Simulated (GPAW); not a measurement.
# MgCr2O4 (Fd-3m): the Cr K absorption edge, part 2 of 2

What does one-electron theory with a core hole give for the Cr K edge of MgCr2O4 (Fd-3m)?

GPAW 26.7.0; X-ray absorption from dipole matrix elements to empty bands, plane-wave PAW LDA+U.

So far. Step 2 (Ground state of the crystal): The mesh shows a gap of 3.49 eV, so the hole is first treated in a charged cell, without the excited electron.

### 4. Spectrum with FCH, Cr atom 1

The holes are 5.9 Å apart. In GPAW the data set carries the hole's charge, so charge=0 means a charged cell and charge=-1 a neutral one. The excited electron is left out and a uniform background balances the charge. After the field has converged, empty bands are computed with the density fixed and the dipole matrix elements are summed.

The absorber has 6 O at 1.99 Å (octahedral, site symmetry -3m).

xas.py

```python
import numpy as np
from ase import Atoms
from ase.parallel import parprint, paropen
from gpaw import GPAW, PW, FermiDirac, Mixer, MixerDif, setup_paths
from gpaw.test import gen
setup_paths.insert(0, '.')
gen('Cr', name='fch1s', xcname='LDA', corehole=(1, 0, 1), write_xml=True)
from gpaw.mpi import world
world.barrier()

atoms = Atoms('Cr4Mg2O8',
    cell=[[0, 4.1644, 4.1644],
     [4.1644, 0, 4.1644],
     [4.1644, 4.1644, 0]],
    scaled_positions=[[0.125, 0.625, 0.125],
     [0.125, 0.125, 0.625],
     [0.625, 0.125, 0.125],
     [0.125, 0.125, 0.125],
     [0.75, 0.75, 0.75],
     [0.5, 0.5, 0.5],
     [0.886285, 0.886285, 0.341145],
     [0.363715, 0.908855, 0.363715],
     [0.886285, 0.886285, 0.886285],
     [0.908855, 0.363715, 0.363715],
     [0.886285, 0.341145, 0.886285],
     [0.363715, 0.363715, 0.908855],
     [0.341145, 0.886285, 0.886285],
     [0.363715, 0.363715, 0.363715]],
    magmoms=[3.0, -3.0, 3.0, -3.0, 0.0, 0.0, 0.0, 0.0, 0.0, 0.0, 0.0, 0.0, 0.0, 0.0],
    pbc=True)
atoms.calc = calc = GPAW(legacy_gpaw=True, mode=PW(500, force_complex_dtype=True), xc='LDA', setups={'Cr': ':d,3', 0: 'fch1s:d,3'},
    kpts={'size': (4, 4, 4), 'gamma': True}, occupations=FermiDirac(0.02),
    charge=0, mixer=MixerDif(0.05, 8, 50), maxiter=150,
    convergence={'density': 0.0001, 'eigenstates': 1e-6}, txt='scf.txt')
energy = atoms.get_potential_energy() + calc.get_reference_energy()
ef = calc.get_fermi_level()
out = dict(energy=energy, fermi=ef, forces=atoms.get_forces().tolist(), magmoms=atoms.get_magnetic_moments().tolist())
parprint(f'all-electron energy {energy:.4f} eV, Fermi level {ef:.4f} eV')
ev = np.array([[calc.get_eigenvalues(k, s) for k in range(len(calc.get_ibz_k_points()))] for s in range(calc.get_number_of_spins())])
out['homo'], out['lumo'], out['counts'] = ev[ev < ef].max(), ev[ev > ef].min(), sorted(set((ev < ef).sum((0, 2)).tolist()))
out['filled'] = (ev[:, 0] < ef).sum(1).tolist()

from ase.units import Ha
from gpaw.xas import dipole_matrix_elements
nb = int(calc.get_number_of_electrons() / 2) + 109
top, nb = nb, nb + 8 + nb // 12
nscf = calc.fixed_density(kpts={'size': (4, 4, 4), 'gamma': True}, nbands=nb,
    convergence={'bands': top, 'eigenstates': 5e-3}, maxiter=60, txt='nscf.txt')
cell = atoms.cell.array
ops = [cell.T @ U.T @ np.linalg.inv(cell.T) for U in nscf.wfs.kd.symmetry.op_scc]
filled = [46, 46]  # bands filled in the ground state, by spin
E = np.arange(-6, 34, 0.1)
fwhm = np.interp(E, [4, 25], [1.08, 3.5])
Y, X, zero, highest = 0, 0, 1e9, 1e9
for spin in range(nscf.get_number_of_spins()):
    wfs = nscf.wfs
    mine = wfs.bd.get_slice()  # this rank's bands
    A = dipole_matrix_elements(wfs.setups[0])
    eps = np.zeros((wfs.kd.nibzkpts, nb))
    d = np.zeros((3, A.shape[1], wfs.kd.nibzkpts, nb), complex)
    for kpt in wfs.kpt_u:
        if kpt.s == spin and 0 in kpt.P_ani:
            eps[kpt.k, mine] = kpt.eps_n * Ha
            d[:, :, kpt.k, mine] = (kpt.weight * wfs.nspins / 2) ** 0.5 * np.inner(A, kpt.P_ani[0])
    world.sum(eps)
    world.sum(d)
    T = np.einsum('amkn,bmkn->abkn', d, d.conj()).real
    T = sum(np.einsum('ai,ijkn,bj->abkn', R, T, R) for R in ops) / len(ops)
    empty = np.ones_like(eps, bool) & (np.arange(nb) >= filled[spin])
    zero, highest = min(zero, eps[empty].min()), min(highest, eps[:, top - 1].min())
    lines = [(eps, T, empty)] if spin == 0 else lines + [(eps, T, empty)]
for eps, T, empty in lines:
    f = np.einsum('aakn->akn', T).reshape(3, -1)
    x = eps.ravel() - zero
    w = np.interp(x, E, fwhm) / 2.35482
    g = np.exp(-0.5 * ((E[:, None] - x) / w) ** 2) / (w * (2 * np.pi) ** 0.5)
    Y = Y + (f * empty.ravel()) @ g.T
    X = X + (f * ~empty.ravel()) @ g.T
out.update(E=E.round(2).tolist(), xas=Y.tolist(), xes=X.tolist(), zero=zero, valid=highest - zero, nk=len(eps), nb=nb)
for i in range(0, len(E), 10):
    parprint(f'{E[i]:7.2f}', *(f'{v:10.3e}' for v in Y[:, i]))
import json
with paropen('out.json', 'w') as f:
    json.dump(out, f)
```

Command:

```
$ OMP_NUM_THREADS=1 mpirun -n 4 gpaw python xas.py
```

Numbers of over 12 decimals in the logs are rounded to 6 here.

What it wrote:

```text
Input parameters:
  convergence: {density: 0.0001,
                eigenstates: 1e-06}
  kpts: {gamma: True,
         size: (4, 4, 4)}
  maxiter: 150
  mixer: {backend: pulay,
          beta: 0.05,
          method: difference,
          nmaxold: 8,
          weight: 50}
  mode: {ecut: 500.0,
         force_complex_dtype: True,
         name: pw}
  occupations: {fixmagmom: False,
                name: fermi-dirac,
                width: 0.02}
  setups: {0: fch1s:d,3,
           Cr: :d,3}

Initialize ...

[... PAW data sets ...]

Reference energy: -135181.154169  # eV

Spin-polarized calculation.
Initial magnetic moment: 0.000000

[... convergence settings ...]
Symmetries present (total): 2
  [... symmetry matrices ...]

64 k-points: 4 x 4 x 4 Monkhorst-Pack grid + [1/8,1/8,1/8]
24 k-points in the irreducible part of the Brillouin zone
       k-points in crystal coordinates                weights
   0:     0.00000000    0.00000000    0.00000000          1/64
   1:     0.00000000    0.25000000    0.00000000          2/64
   2:     0.00000000    0.50000000    0.00000000          1/64
   3:     0.25000000   -0.25000000    0.00000000          2/64
   4:     0.25000000   -0.25000000    0.25000000          4/64
   5:     0.25000000   -0.25000000    0.50000000          2/64
   6:     0.25000000    0.00000000    0.00000000          2/64
   7:     0.25000000    0.00000000    0.25000000          4/64
   8:     0.25000000    0.25000000    0.00000000          2/64
   9:     0.25000000    0.25000000    0.25000000          4/64
          ...
  23:     0.50000000    0.50000000    0.50000000          2/64

Wave functions: Plane wave expansion
  Cutoff energy: 500.000 eV
  Number of coefficients (min, max): 3648, 3695
  Pulay-stress correction: 0.000000 eV/Ang^3 (de/decut=0.000000)
  Using FFTW library
  Wavefunction extrapolation:
    Improved wavefunction reuse through dual PAW basis

Occupation numbers: Fermi-Dirac:
  width: 0.0200  # eV

Eigensolver
   Davidson(niter=2)

Densities:
  Coarse grid: 32*32*32 grid
  Fine grid: 64*64*64 grid
  Total Charge: 1.000000

Density mixing:
  Method: difference
  Backend: pulay
  Linear mixing parameter: 0.05
  old densities: 8
  Width of damping distribution: 1.1
  Damping of long wavelength oscillations: 50

[... Hamiltonian set-up ...]
Number of atoms: 14
Number of atomic orbitals: 84
Number of bands in calculation: 60
Number of valence electrons: 92
Bands to converge: occupied

... initialized

Initializing position-dependent things.

Density initialized from atomic densities
Creating initial wave functions:
  60 bands from LCAO basis set

                          O
                   O
                       Mg
                     O
              O          O
                  O
                Mg  O
        Cr
             O
            Cr
             Cr
       Cr

Atomic positions and initial magnetic moments

Positions:
   0 Cr     3.123300    1.041100    3.123300    ( 0.0000,  0.0000,  3.0000)
   1 Cr     3.123300    3.123300    1.041100    ( 0.0000,  0.0000, -3.0000)
   2 Cr     1.041100    3.123300    3.123300    ( 0.0000,  0.0000,  3.0000)
   3 Cr     1.041100    1.041100    1.041100    ( 0.0000,  0.0000, -3.0000)
   4 Mg     6.246600    6.246600    6.246600    ( 0.0000,  0.0000,  0.0000)
   5 Mg     4.164400    4.164400    4.164400    ( 0.0000,  0.0000,  0.0000)
   6 O      5.111509    5.111509    7.381691    ( 0.0000,  0.0000,  0.0000)
[...]
11 O      5.299491    5.299491    3.029309    ( 0.0000,  0.0000,  0.0000)
  12 O      7.381691    5.111509    5.111509    ( 0.0000,  0.0000,  0.0000)
  13 O      3.029309    3.029309    3.029309    ( 0.0000,  0.0000,  0.0000)

Unit cell:
           periodic     x           y           z      points  spacing
  1. axis:    yes    0.000000    4.164400    4.164400    32     0.1503
[...]
Total magnetic moment: (0.000000, 0.000000, 0.000014)
Local magnetic moments:
   0 Cr ( 0.000000,  0.000000,  3.110501)
   1 Cr ( 0.000000,  0.000000, -2.795281)
   2 Cr ( 0.000000,  0.000000,  2.780063)
   3 Cr ( 0.000000,  0.000000, -2.795281)
   4 Mg ( 0.000000,  0.000000, -0.000438)
   5 Mg ( 0.000000,  0.000000, -0.000438)
   6 O  ( 0.000000,  0.000000, -0.026085)
   7 O  ( 0.000000,  0.000000,  0.003228)
   8 O  ( 0.000000,  0.000000, -0.026085)
   9 O  ( 0.000000,  0.000000, -0.012338)
  10 O  ( 0.000000,  0.000000,  0.003228)
  11 O  ( 0.000000,  0.000000, -0.026085)
  12 O  ( 0.000000,  0.000000, -0.012338)
  13 O  ( 0.000000,  0.000000, -0.026085)

Energy contributions relative to reference atoms: (reference = -135181.154169)

Kinetic:         -1.923543
Potential:      -34.350021
External:        +0.000000
XC:            -119.479953
Entropy (-ST):   -0.000003
Local:           +0.545608
SIC:             +0.000000
--------------------------
Free energy:   -155.207911
Extrapolated:  -155.207910

Spin contamination: 7.456219 electrons
Showing only first 2 kpts
                      Up                     Down
 Kpt  Band  Eigenvalues  Occupancy  Eigenvalues  Occupancy
  0    44      4.12495    1.00000      4.26657    1.00000
  0    45      4.12607    1.00000      4.42327    1.00000
  0    46      6.38984    0.00000      7.17727    0.00000
  0    47      6.57659    0.00000      7.27586    0.00000

  1    44      4.19876    1.00000      4.35707    1.00000
  1    45      4.23764    1.00000      4.56309    1.00000
  1    46      6.25711    0.00000      7.25364    0.00000
  1    47      6.35159    0.00000      7.36270    0.00000

Fermi level: 5.28252

Gap: 0.323 eV
Transition (v -> c):
  (s=1, k=21, n=45, [0.50, 0.50, 0.00]) -> (s=0, k=16, n=46, [0.50, 0.00, 0.50])
Direct/indirect transitions are different
Direct gap: 0.444 eV
Transition at: (s=1->0, k=21, n=45, [0.50, 0.50, 0.00])

Forces in eV/Ang:
  0 Cr   -0.00000    0.00000    0.00000
  1 Cr   -0.00000   -0.00000    0.00000
  2 Cr    0.00000   -0.00000   -0.00000
  3 Cr    0.00000    0.00000    0.00000
  4 Mg   -0.25809    0.25809   -0.28648
  5 Mg    0.25809   -0.25809    0.28648
  6 O    -1.00243   -0.05391   -0.06450
[...]
11 O     1.00243    0.05391    0.06450
 12 O    -0.00760    0.00760   -0.91435
 13 O    -0.05391   -1.00243    0.06450
Scalar-relativistic atomic LDA calculation for Cr (Chromium, Z=24)
Core hole in 1s state (1s occupation: 1.0)
600 radial gridpoints.
|------------------------------------------------|
|------------------------------------------------|
[... the atom generator's iteration count ...]

Energy contributions:
-------------------------
Kinetic:     +834.066761
XC:           -40.099054
Potential:  -1621.686644
-------------------------
Total:       -827.718937

state      eigenvalue         ekin         rmax
-----------------------------------------------
1s^1.0 :  -225.766859   287.757127        0.041
2s^2.0 :   -26.846595    53.703934        0.238
2p^6.0 :   -23.389636    53.443335        0.189
3s^2.0 :    -3.342150    11.592071        0.748
3p^6.0 :    -2.301467    10.288957        0.753
3d^5.0 :    -0.568294     6.392127        0.753
4s^1.0 :    -0.438867     1.363235        2.403
4p^0.0 :    -0.272077     0.907364        2.924
-----------------------------------------------
(units: Bohr and Hartree)

Generating PAW setup
Kinetic energy of the core from tauc = 805.554258
Cutoffs:
rc(s)=2.200
rc(p)=2.300
rc(d)=2.100
rc(vbar)=1.890
rc(comp)=2.100
rc(nct)=2.300

Kinetic energy of the core states: 800.742892
Charge: 1.0
Core electrons: 17.0
Valence electrons: 6.0
Pseudo-core charge: 0.922423
Shape function alpha=2.268
Pseudo-electron charge 3.617339
state    eigenvalue         norm
--------------------------------
4s(1) :    -0.438867     1.011000
*s    :     0.561133
4p(0) :    -0.272077     0.994603
*p    :     0.727923
3d(5) :    -0.568294     0.336783
*d    :     0.431706
--------------------------------

Diagonalizing with gridspacing h=0.050

state   all-electron     PAW
-------------------------------
4s:      -0.438867    -0.438958
4p:      -0.272077    -0.272132
3d:      -0.568294    -0.568808
*f:                   -0.022816
-------------------------------
all-electron energy -135336.3621 eV, Fermi level 5.2825 eV
  -6.00  8.561e-51  8.561e-51  9.642e-51
  -5.00  1.036e-38  1.036e-38  1.160e-38
  -4.00  1.088e-28  1.088e-28  1.212e-28
  -3.00  1.000e-20  1.000e-20  1.107e-20
  -2.00  8.203e-15  8.203e-15  9.017e-15
  -1.00  6.311e-11  6.311e-11  6.899e-11
  -0.00  5.289e-09  5.289e-09  5.761e-09
[...]
31.00  1.142e-06  1.142e-06  1.140e-06
  32.00  1.221e-06  1.221e-06  1.222e-06
  33.00  1.209e-06  1.209e-06  1.212e-06
[key lines of the parts left out:]
Converged after 37 iterations.
Dipole moment: (-4.493162, -4.407731, -4.485173) |e|*Ang
```

Elapsed: 5.3 min, on 4 MPI ranks of Intel Xeon Platinum 8259CL at 2.50GHz (Skylake/Cascade Lake), shared host; peak memory 0.72 GiB.

The Cr K spectrum, Cr atom 1, full core hole (charged cell) (energy from the lowest empty level; intensity scaled to a mean of 1 over the first 20 eV):

```csv
E (eV),intensity
-2.0,0.00
-1.5,0.00
-1.0,0.00
-0.5,0.00
0.0,0.01
0.5,0.02
1.0,0.01
1.5,0.00
2.0,0.00
2.5,0.01
3.0,0.03
3.5,0.03
4.0,0.03
4.5,0.04
5.0,0.05
5.5,0.06
6.0,0.08
6.5,0.12
7.0,0.18
7.5,0.22
8.0,0.23
8.5,0.25
9.0,0.32
9.5,0.45
10.0,0.61
10.5,0.75
11.0,0.89
11.5,1.04
12.0,1.16
12.5,1.24
13.0,1.25
13.5,1.26
14.0,1.31
14.5,1.42
15.0,1.58
15.5,1.77
16.0,1.99
16.5,2.26
17.0,2.57
17.5,2.89
18.0,3.14
18.5,3.25
19.0,3.20
19.5,2.98
20.0,2.64
20.5,2.23
21.0,1.82
21.5,1.46
22.0,1.18
22.5,1.00
23.0,0.88
23.5,0.82
24.0,0.79
24.5,0.78
25.0,0.79
25.5,0.80
26.0,0.82
26.5,0.85
27.0,0.88
27.5,0.94
28.0,1.01
28.5,1.10
29.0,1.21
29.5,1.33
30.0,1.47
30.5,1.59
31.0,1.70
31.5,1.78
32.0,1.82
```

Main maxima below 30 eV (height): 18.6 eV (3.25). A K edge sees empty p states. The first eV above the zero hold little dipole weight, as the lowest empty bands are of d character; the main edge, of 4p character, rises through 0.6 near 10 eV above the zero.

The hole costs E(hole) − E(ground) = 5965.40 eV, and the lowest empty level of the hole cell on the spectrum's mesh lies at 5.45 eV, which puts the zero at 5970.85 eV. The tabulated edge of the element is 5989 eV. The functional and the charged cell's background leave an error in such absolute values: in the free atom LDA prices this hole 14.7 eV below PBE (computed apart), and PBE is itself good to a few eV.

### 5. Results

| Property | Result |
| --- | --- |
| absorber and edge | Cr K, atom 1 of the ground-state input (counted from 1) |
| surroundings | 6 O at 1.99 Å (octahedral, site symmetry -3m) |
| highest intensity below 24 eV | 18.6 eV above the zero, height 3.25 |
| photon energy of the zero (spin-polarised hole, raw) | 5970.8 eV (LDA puts this hole about 15 eV below PBE, itself good to a few eV) |

The Cr K edge of atom 1, with 6 O at 1.99 Å (octahedral, site symmetry -3m), has its highest intensity of the first 24 eV at 18.6 eV above the zero, near 5989 eV in photon energy (LDA puts this hole about 15 eV below PBE, itself good to a few eV), 3.3 times the mean level of the first 20 eV (Gaussian full width 1.08 eV up to 4 eV, rising linearly to 3.5 eV at 25 eV). The hole lies in one spin channel, while the script sums the empty states of both and takes the lower zero; where the two channels are split, this blurs and shifts the curve. Quadrupole 1s→3d transitions, which feed the pre-edge, are not in the dipole spectrum. The spins start antiferromagnetically in a simple order, which needn't be the measured one; gap and edge can depend on it. The holes are only 5.9 Å apart, so the shape is probably not converged with cell size; no larger cell was run here. The mesh is coarse (0.33 Å⁻¹ between points), so small maxima may be mesh ripples. Lifetime broadening is put in by hand, and intensities beyond about 20 eV depend on it and on the partial waves. The structure is a published determination, not relaxed.

[Banner, clock and machine lines of the logs are left out without a mark of their own.]

[Logs are printed without paths, hosts, clocks, repeated set-up lines and the standing remarks that a program may print on its own settings, such as how far it seeks lower states.]

[Hosts, paths, dates, database ids (printed as entryN), source tags and the programs' standing remarks are cut or masked in the printed files.]

[Lists of maxima count a maximum above −3 eV only where it reaches 4 % of the highest in the window and stands out from its surroundings by 2 % of it (1.5 % where it reaches 55 %); shoulders and weaker maxima are passed over, and of the rest the first, up to two pre-edge ones and the few strongest are named.]
